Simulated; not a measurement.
# N_i (9-fold void) (−1) in a 120-atom cell of Be3N2 (P6_3/mmc), part 2 of 2

How does the lattice of Be3N2 (P6_3/mmc) respond to N_i (9-fold void) at charge −1, and which states lie at the filling edge? The model is a cell of 120 host atoms with 1 N put in.

Plane-wave PAW DFT, PBEsol; relaxation and single points of a defect supercell at fixed charge in a uniform background.

So far: The starting structure; Relaxation, PBEsol.

### 2. Relaxation, PBEsol (continued)

Level of this step: plane-wave PAW DFT, PBEsol; relaxation of all atoms of a defect supercell at fixed charge in a uniform background.

The steps of the relaxation:

| step | energy less that of the first step (eV) | largest force component (eV/Å) |
| --- | --- | --- |
| 1 | 0.0000 | 5.2055 |
| 2 | -4.1906 | 3.5893 |
| 3 | -6.8069 | 2.0405 |
| 4 | -7.6826 | 1.5208 |
| 5 | -8.4361 | 1.4937 |
| 6 | -9.3434 | 1.6695 |
| 7 | -10.0719 | 0.7132 |
| 8 | -10.2370 | 0.2119 |
| 9 | -10.2554 | 0.3680 |
| 10 | -10.3820 | 0.2135 |
| 11 | -10.3605 | 0.3645 |
| 12 | -10.3996 | 0.0520 |
| 13 | -10.4004 | 0.0135 |

Relaxation step 11 was tried and not accepted.

The atoms that moved most (Å, from the sites as typed, ahead of the random displacement, the mean shift of all atoms taken out):

| atom | dx | dy | dz | length |
| --- | --- | --- | --- | --- |
| N121 | 0.251 | 0.974 | 0.077 | 1.009 |
| Be39 | 0.463 | 0.584 | -0.278 | 0.795 |
| Be68 | 0.027 | 0.045 | 0.564 | 0.566 |
| Be76 | -0.091 | -0.012 | -0.509 | 0.517 |
| Be97 | -0.271 | 0.374 | -0.229 | 0.516 |
| N110 | 0.062 | 0.004 | 0.401 | 0.406 |
| N89 | -0.109 | -0.016 | -0.304 | 0.323 |
| N79 | -0.062 | 0.032 | 0.263 | 0.272 |

The largest force component ends at 0.0135 eV/Å, within the tolerance of 0.02 eV/Å. The energy fell by 10.40 eV, counted from the randomly displaced start.

Neighbours of N121 at the end:

| atom | distance (Å) |
| --- | --- |
| N89 | 1.422 |
| Be68 | 1.516 |
| Be107 | 1.618 |
| Be97 | 1.760 |
| Be39 | 1.774 |
| Be76 | 2.267 |
| N110 | 2.284 |
| N118 | 2.462 |
| N79 | 2.486 |

Among the atoms that came to bonding distance: N89–N121 1.42 Å (from 1.84).

### 3. Single point on the relaxed structure

Defect states can disperse in a cell of this size, so the energy is taken again at a 2×2×2 shifted mesh, on the relaxed structure. This run also reports how far each state near the gap is spread.

The sampling is now a 2×2×2 shifted mesh.

Contents of qm1.point/input.yaml:

```yaml
crystal:
  checkpoint: "../qm1.relax_smeared.run"
  host: checkpoint
total_charge: -1
basis:
  ecutwfc: 420
  xc_grid: 2
hamiltonian:
  xc: pbesol
kpoints:
  mp_grid: { grid: [2, 2, 2], shift: [0.5, 0.5, 0.5] }
scf:
  occupations: { method: fermi_dirac, width: 0.01 }
  max_iter: 100
output:
  forces: true
  eigenvalues: true
  charged_corrections:
    epsilon: [4.54, 4.54, 5.47]
    static_epsilon: [11.71, 11.71, 32.82]
    defect_position: [0.5, 0.833333, 0.835757]
  eigenstates: { localisation: true }
  populations: true
  band_densities: [{ bands: [v1, v1] }, { bands: [c1, c1] }]
  write_density: true
  write_potential: true
  volumetric_format: npy
checkpoint:
  read: "../qm1.relax_smeared.run"
  write: "../qm1.point.run"
  compress: false
  write_wavefunctions: false
  write_every: 100000
```

On the command line:

```bash
dft run input.yaml --threads 4 --pin off --max-ram 7536MiB --backend cpu --events-out ev --progress --plain --runs-dir out
```

Numbers of over 12 decimals in the logs are rounded to 6 here.

What it wrote:

```text
[...]
crystal.checkpoint: the structure is that of <dir>, a `relax` run, at its step 13: its result, under pbesol at a charge of -1 e; 121 atoms read, 0 with a starting moment; crystal.structure_sha256 for this input is
[...]
Crystal: 121 atoms, lattice volume = 812.349 Å³
Basis set: ecut = 420 eV, 15933 PW (Γ), exchange–correlation on 144×144×144 points (8 copies of the dense FFT grid, shifted against one another)
Bands: 316, of which v1, the nominal top of the filled ones, is band 195 counted from 1 (194 counted from 0)
Symmetry: 1 space group operations
[...]
k-points: 4 of 8 (time reversal used)
[...]
Stability of the state it starts from, as read at its close in the unpolarized treatment: not read negative (Ritz values of 1 − χ₀K, real part plus size of imaginary part, from 1.2 to 1.5, by its mixing steps under no symmetry)
[...]
iter 1 solved again at ethr=1.92e-7 eV; its pass at ethr=3.10e-3 eV (dr2=7.49e-4 eV) is discarded
[...]
SCF iter   6: F=-25170.298765 eV  HF=-25170.298765 eV  |F-HF|=4.11e-10  |Δ(HF+E_count)|=   1.52e-9  Δρ=2.39e-7  dr2=6.27e-10  ethr=1.84e-12  ⟨swp⟩=19.2  Hψ=8755  notcnv=0
SCF 1 converged in 6 iterations: F = -25170.298765 eV  dr2 = 6.27e-10
[...]
SCF converged after 6 iterations
Free energy (F): -25170.298765 eV
[...]
Internal energy: -25170.298765 eV  (E = F + TS)
E sigma→0 (E₀):  -25170.298765 eV
Fermi energy:    10.280090 eV
[...]
--- Forces (eV/Å), atoms counted from 1 ---
  atom   1  Be     0.00033284     0.01206003     0.00360994
  atom   2  Be     0.00075630    -0.00137621    -0.00019862
  [... 36 atoms left out ...]
  atom  39  Be    -0.01533722    -0.01320474     0.00471984
  [... 8 atoms left out ...]
  atom  48  Be     0.00185859    -0.00541076    -0.00651583
  [... 2 atoms left out ...]
  atom  51  N      0.00164946     0.00636265    -0.00017469
  [... 8 atoms left out ...]
  atom  60  N      0.00384894     0.00453082    -0.00513459
  [... 15 atoms left out ...]
  atom  76  Be    -0.01481661    -0.00281058    -0.00015655
  [... 12 atoms left out ...]
  atom  89  N      0.01279653    -0.01004528     0.00930709
  [... 7 atoms left out ...]
  atom  97  Be     0.00706950    -0.00999219     0.00997699
  [... 9 atoms left out ...]
  atom 107  Be     0.00707803     0.00031310    -0.01622887
  [... 10 atoms left out ...]
  atom 118  N     -0.00717514     0.01317117    -0.00007710
  [... 2 atoms left out ...]
  atom 121  N      0.00161266     0.01451223    -0.03220911
  max |Σ_I F_I| component: 1.34e-5 eV/Å
[...]
F Makov-Payne    = n/a  (the rows are of the electrons' constant alone; dft place-levels tells what screens the charge)
[...]
--- Band table (eV) ---
[...]
[... further k-points left out ...]
--- Löwdin populations: 121 sites ---
  site symbol       q [e]
     0     Be      0.5200
     1     Be      0.5224
  [... 36 atoms left out ...]
    38     Be      0.5149
  [... 8 atoms left out ...]
    47     Be      0.5246
  [... 2 atoms left out ...]
    50      N      6.7671
  [... 8 atoms left out ...]
    59      N      6.8515
  [... 15 atoms left out ...]
    75     Be      0.5060
  [... 12 atoms left out ...]
    88      N      6.3051
  [... 7 atoms left out ...]
    96     Be      0.5128
  [... 9 atoms left out ...]
   106     Be      0.4863
  [... 10 atoms left out ...]
   117      N      6.8736
  [... 2 atoms left out ...]
   120      N      6.3006
  spilling = 0.049049 (of n_electrons = 390.000000)
--- Band densities, each state counted as filled ---
  window                                       electrons  max residual (eV)  cut levels
  bands: [v1, v1]                               2.000000             2.2e-9           0
  bands: [c1, c1]                               2.000000             8.7e-6           0
```

Wall time 73 s (4 threads of Intel Xeon Platinum 8488C (Sapphire Rapids), shared host); peak memory 4.8 GiB; 4.4 min of CPU time.

In the SCF lines HF is the Harris–Foulkes energy and dr2 the Hartree energy of the density residual, in eV; the loop may stop once dr2 is under the threshold and the program's other checks hold. Hψ counts applications of the Hamiltonian.

Under PBEsol at a 2×2×2 shifted mesh the largest force component on this structure is 0.03 eV/Å.

States next to the filling edge at the first k-point, on the run's own zero (eigenstates.tsv). The participation number counts the atoms that a state is spread over, of 121; bands count from 0.

| spin | band | energy (eV) | occupation | participation | largest share on | share |
| --- | --- | --- | --- | --- | --- | --- |
| both | 189 | 7.442 | 2.00 | 59.1 | N56 | 0.04 |
| both | 190 | 7.500 | 2.00 | 57.2 | N58 | 0.04 |
| both | 191 | 7.552 | 2.00 | 54.4 | N87 | 0.05 |
| both | 192 | 7.811 | 2.00 | 55.5 | N115 | 0.05 |
| both | 193 | 8.385 | 2.00 | 9.0 | N121 | 0.26 |
| both | 194 | 8.728 | 2.00 | 8.2 | N121 | 0.27 |
| both | 195 | 12.241 | 0.00 | 92.6 | Be48 | 0.03 |
| both | 196 | 12.509 | 0.00 | 90.5 | Be78 | 0.02 |
| both | 197 | 12.548 | 0.00 | 74.1 | Be43 | 0.03 |
| both | 198 | 12.874 | 0.00 | 71.0 | Be48 | 0.04 |
| both | 199 | 12.980 | 0.00 | 78.9 | Be105 | 0.03 |

Under PBEsol at the first k-point of a 2×2×2 shifted mesh, the highest filled state is spread over 8 of 121 atoms, and the lowest empty one, 3.51 eV above it, is spread over 93 of 121 atoms.

Löwdin populations of the atoms near the centre, and their excess over far atoms of the same element, which can also hold differences between inequivalent host sites (the log counts sites from 0):

| atom | distance from the centre (Å) | electrons | excess |
| --- | --- | --- | --- |
| N121 | 1.01 | 6.301 | -0.528 |
| Be39 | 1.13 | 0.515 | -0.005 |
| Be97 | 1.37 | 0.513 | -0.007 |
| N60 | 1.88 | 6.851 | 0.022 |
| Be107 | 1.91 | 0.486 | -0.034 |
| Be48 | 1.92 | 0.525 | 0.004 |
| N118 | 1.96 | 6.874 | 0.045 |
| N89 | 1.99 | 6.305 | -0.524 |

Smooth density of the highest filled band in the ac plane at fractional y = 0.833, through the centre, with atoms of Be and N within 0.45 Å of it.

Values in Å⁻³, 13 rows by 16 columns, each cell a mean:
```
0.00 0.00 0.00 0.00 0.00 0.00 0.00 0.01 0.01 0.01 0.03 0.02 0.00 0.00 0.00 0.00
0.00 0.00 0.00 0.00 0.00 0.00 0.00 0.03 0.02 0.06 0.08 0.02 0.00 0.00 0.00 0.00
0.00 0.00 0.00 0.00 0.00 0.01 0.01 0.01 0.01 0.06 0.10 0.02 0.01 0.02 0.00 0.00
0.00 0.00 0.00 0.00 0.01 0.02 0.02 0.00 0.00 0.00 0.01 0.01 0.01 0.01 0.01 0.00
0.00 0.00 0.00 0.00 0.00 0.00 0.00 0.00 0.00 0.00 0.01 0.00 0.00 0.00 0.00 0.00
0.00 0.00 0.00 0.00 0.00 0.00 0.00 0.00 0.00 0.01 0.05 0.03 0.00 0.00 0.00 0.00
0.00 0.00 0.00 0.00 0.00 0.00 0.00 0.00 0.00 0.00 0.06 0.03 0.00 0.00 0.00 0.00
0.00 0.00 0.00 0.00 0.00 0.00 0.00 0.00 0.00 0.00 0.02 0.02 0.00 0.00 0.00 0.00
0.00 0.00 0.00 0.00 0.00 0.00 0.00 0.00 0.00 0.00 0.00 0.00 0.00 0.00 0.00 0.00
0.00 0.00 0.00 0.00 0.00 0.00 0.00 0.01 0.01 0.00 0.00 0.00 0.00 0.00 0.00 0.00
0.00 0.00 0.00 0.00 0.00 0.00 0.00 0.00 0.00 0.00 0.01 0.01 0.00 0.00 0.00 0.00
0.00 0.00 0.00 0.00 0.00 0.00 0.00 0.00 0.00 0.00 0.06 0.05 0.00 0.00 0.00 0.00
0.00 0.00 0.00 0.00 0.00 0.00 0.00 0.00 0.00 0.01 0.10 0.06 0.00 0.00 0.00 0.00
```
Columns run along a (9.8 Å), rows up along c (9.7 Å). Atoms in or near the plane, at fractional coordinates: Be at (0.00, 0.08), Be at (0.32, 0.57), Be at (0.42, 0.89), Be at (0.00, 0.42), Be at (0.16, 0.25), Be at (0.17, 0.77), N at (0.16, 0.00), N at (0.16, 0.50), N at (0.00, 0.25), N at (0.33, 0.74), Be at (0.49, 0.09), Be at (0.83, 0.58), Be at (0.83, 0.93), Be at (0.50, 0.42) and more.

Smooth density of the lowest empty band in the ac plane at fractional y = 0.833, through the centre, with atoms of Be and N within 0.45 Å of it.

Ten steps, logarithmic in the rise over the least value, from '0' (0.00 × 1e-2 Å⁻³) to '9' (1.41 × 1e-2 Å⁻³), each cell a mean:
```
3334775111124555556643334443
4433442233357765422456545554
4431123333478765335676545555
4321244433477764246765455554
2210233235666542146754686533
0001111147643321135534786310
2101333346421000023444577543
4310233345443210035555456665
5420134444444432013455446666
6531134554444433222345546666
5543454444333333356544444555
5444675323222333468753333344
4335665444332344357753333334
4333444445444455434433333444
4443212445544455542112334444
4444432344444455443211233433
5444432222334675444320122335
6322210000013675323310000135
6433432111123675333210011135
4444432233333455555432233333
4444322344443355555422344443
4543212444443355445422344444
3444444433332344457764334443
2234686311112344579974233333
```
Columns run along a (9.8 Å), rows up along c (9.7 Å). Atoms in or near the plane, at fractional coordinates: Be at (0.00, 0.08), Be at (0.32, 0.57), Be at (0.42, 0.89), Be at (0.00, 0.42), Be at (0.16, 0.25), Be at (0.17, 0.77), N at (0.16, 0.00), N at (0.16, 0.50), N at (0.00, 0.25), N at (0.33, 0.74), Be at (0.49, 0.09), Be at (0.83, 0.58), Be at (0.83, 0.93), Be at (0.50, 0.42) and more.

Electrostatic potential energy in the ac plane at fractional y = 0.833, through the centre, with atoms of Be and N within 0.45 Å of it. With pseudopotentials it is smooth inside the atoms' cores, unlike the true potential.

Ten even steps from '0' (-46 eV) to '9' (12 eV), each cell a mean:
```
9983027999888899997787535899
9998789998545799899996203799
9999999998423788889998535899
9998778998656898789999878999
9996326875689999887788535899
9995115720179999852367101799
9998557720179999851267313899
9999989975699999975578867999
9999999876799999998898756899
9999999731489999999997412699
9997457731479999975578423799
8883005865788888840048767888
4684016998987546851159999975
0478679999986214887789999862
3589999999997335899999999974
7899889999998778999999999997
3687457999998436987789999984
0374126999995003763369999950
1486337999997215851158999972
7898778999999778875579999997
5799999999997546898899999986
1489999999986214874479999862
2586358999997436840038999863
7871016999998888861058888887
```
Columns run along a (9.8 Å; values clipped at the 3rd and 97th percentile), rows up along c (9.7 Å). Atoms in or near the plane, at fractional coordinates: Be at (0.00, 0.08), Be at (0.32, 0.57), Be at (0.42, 0.89), Be at (0.00, 0.42), Be at (0.16, 0.25), Be at (0.17, 0.77), N at (0.16, 0.00), N at (0.16, 0.50), N at (0.00, 0.25), N at (0.33, 0.74), Be at (0.49, 0.09), Be at (0.83, 0.58), Be at (0.83, 0.93), Be at (0.50, 0.42) and more.

From the caveats of place-levels on the PBEsol run of this state at a 2×2×2 shifted mesh, each cut to its opening words:

- charge −1: it parts from the run at its places by a charge that spreads by about 1.8 Å along one vector (1.7 Å or more is wide), by its potential at epsilon [4.54, 4.54, [...]
- charge −1: the far atoms show a dipole or second moment of the defect's charge, for which the correction takes or leaves out 0.664 eV: further moments aren't read, and [...]
- charge −1: its displacements don't fall off away from the defect: farther atoms stand 0.062 Å off the host's places

### 4. Summary of results

```
charge                                                                 : −1
total moment                                                           : none, the run has no spin polarisation
energy gained in the first finished relaxation of this state as set up : 10.40 eV, from the start as set up
largest displacement from the places given at the start                : 1.01 Å
neighbours of N121                                                     : N 1.42, Be 1.52, Be 1.62, Be 1.76, Be 1.77, Be 2.27, N 2.28 Å
highest filled state at the first k-point                              : spread over 8 of 121 atoms
lowest empty state at the first k-point                                : 3.51 eV above it, spread over 93 of 121 atoms
```

At charge −1 the cell relaxes by 10.40 eV from its start (a figure that depends in part on that start) in its first finished relaxation; after the last one (PBEsol) atoms stand up to 1.01 Å from the places given at the start; at the first k-point the highest filled state is spread over 8 of 121 atoms and the lowest empty one lies 3.51 eV above it. place-levels (PBEsol) holds charge −1 at 0 μB (lowest) and 2 μB (1.87 eV over the lowest), and puts (0/−1) at 1.48 eV and (−1/−2) at 2.57 eV (no change of the lowest state) above the valence top, with a gap of 3.25 eV. The energy fell by 10.400 eV from the randomly displaced start; against the sites as typed, N121 ends farthest off, by 1.01 Å, once the mean shift is taken out. N121 ends 1.01 Å from where it was put, so the defect's name tells the start alone. Against a neutral run at the same places, place-levels reads the difference in charge as wide (1.82 Å where it is widest against the cell, wide from 1.68 Å); the carrier so read can be that of either run. Fixed occupations did not converge here, and a width of 0.01 eV did. Limits: PBEsol makes the gap too small and tends to spread out bound carriers.

[Logs are printed without paths, hosts, clocks, repeated set-up lines and the standing remarks that a program may print on its own settings, such as how far it seeks lower states.]

[Hosts, paths, dates, database ids (printed as entryN), source tags and the programs' standing remarks are cut or masked in the printed files.]

[A defect's name tells the site on which it was built; relaxed atoms can leave that site.]

[For some hosts the program warned that the k-mesh of the response run may be too coarse for force constants and the static dielectric constant; such warnings are not shown here.]
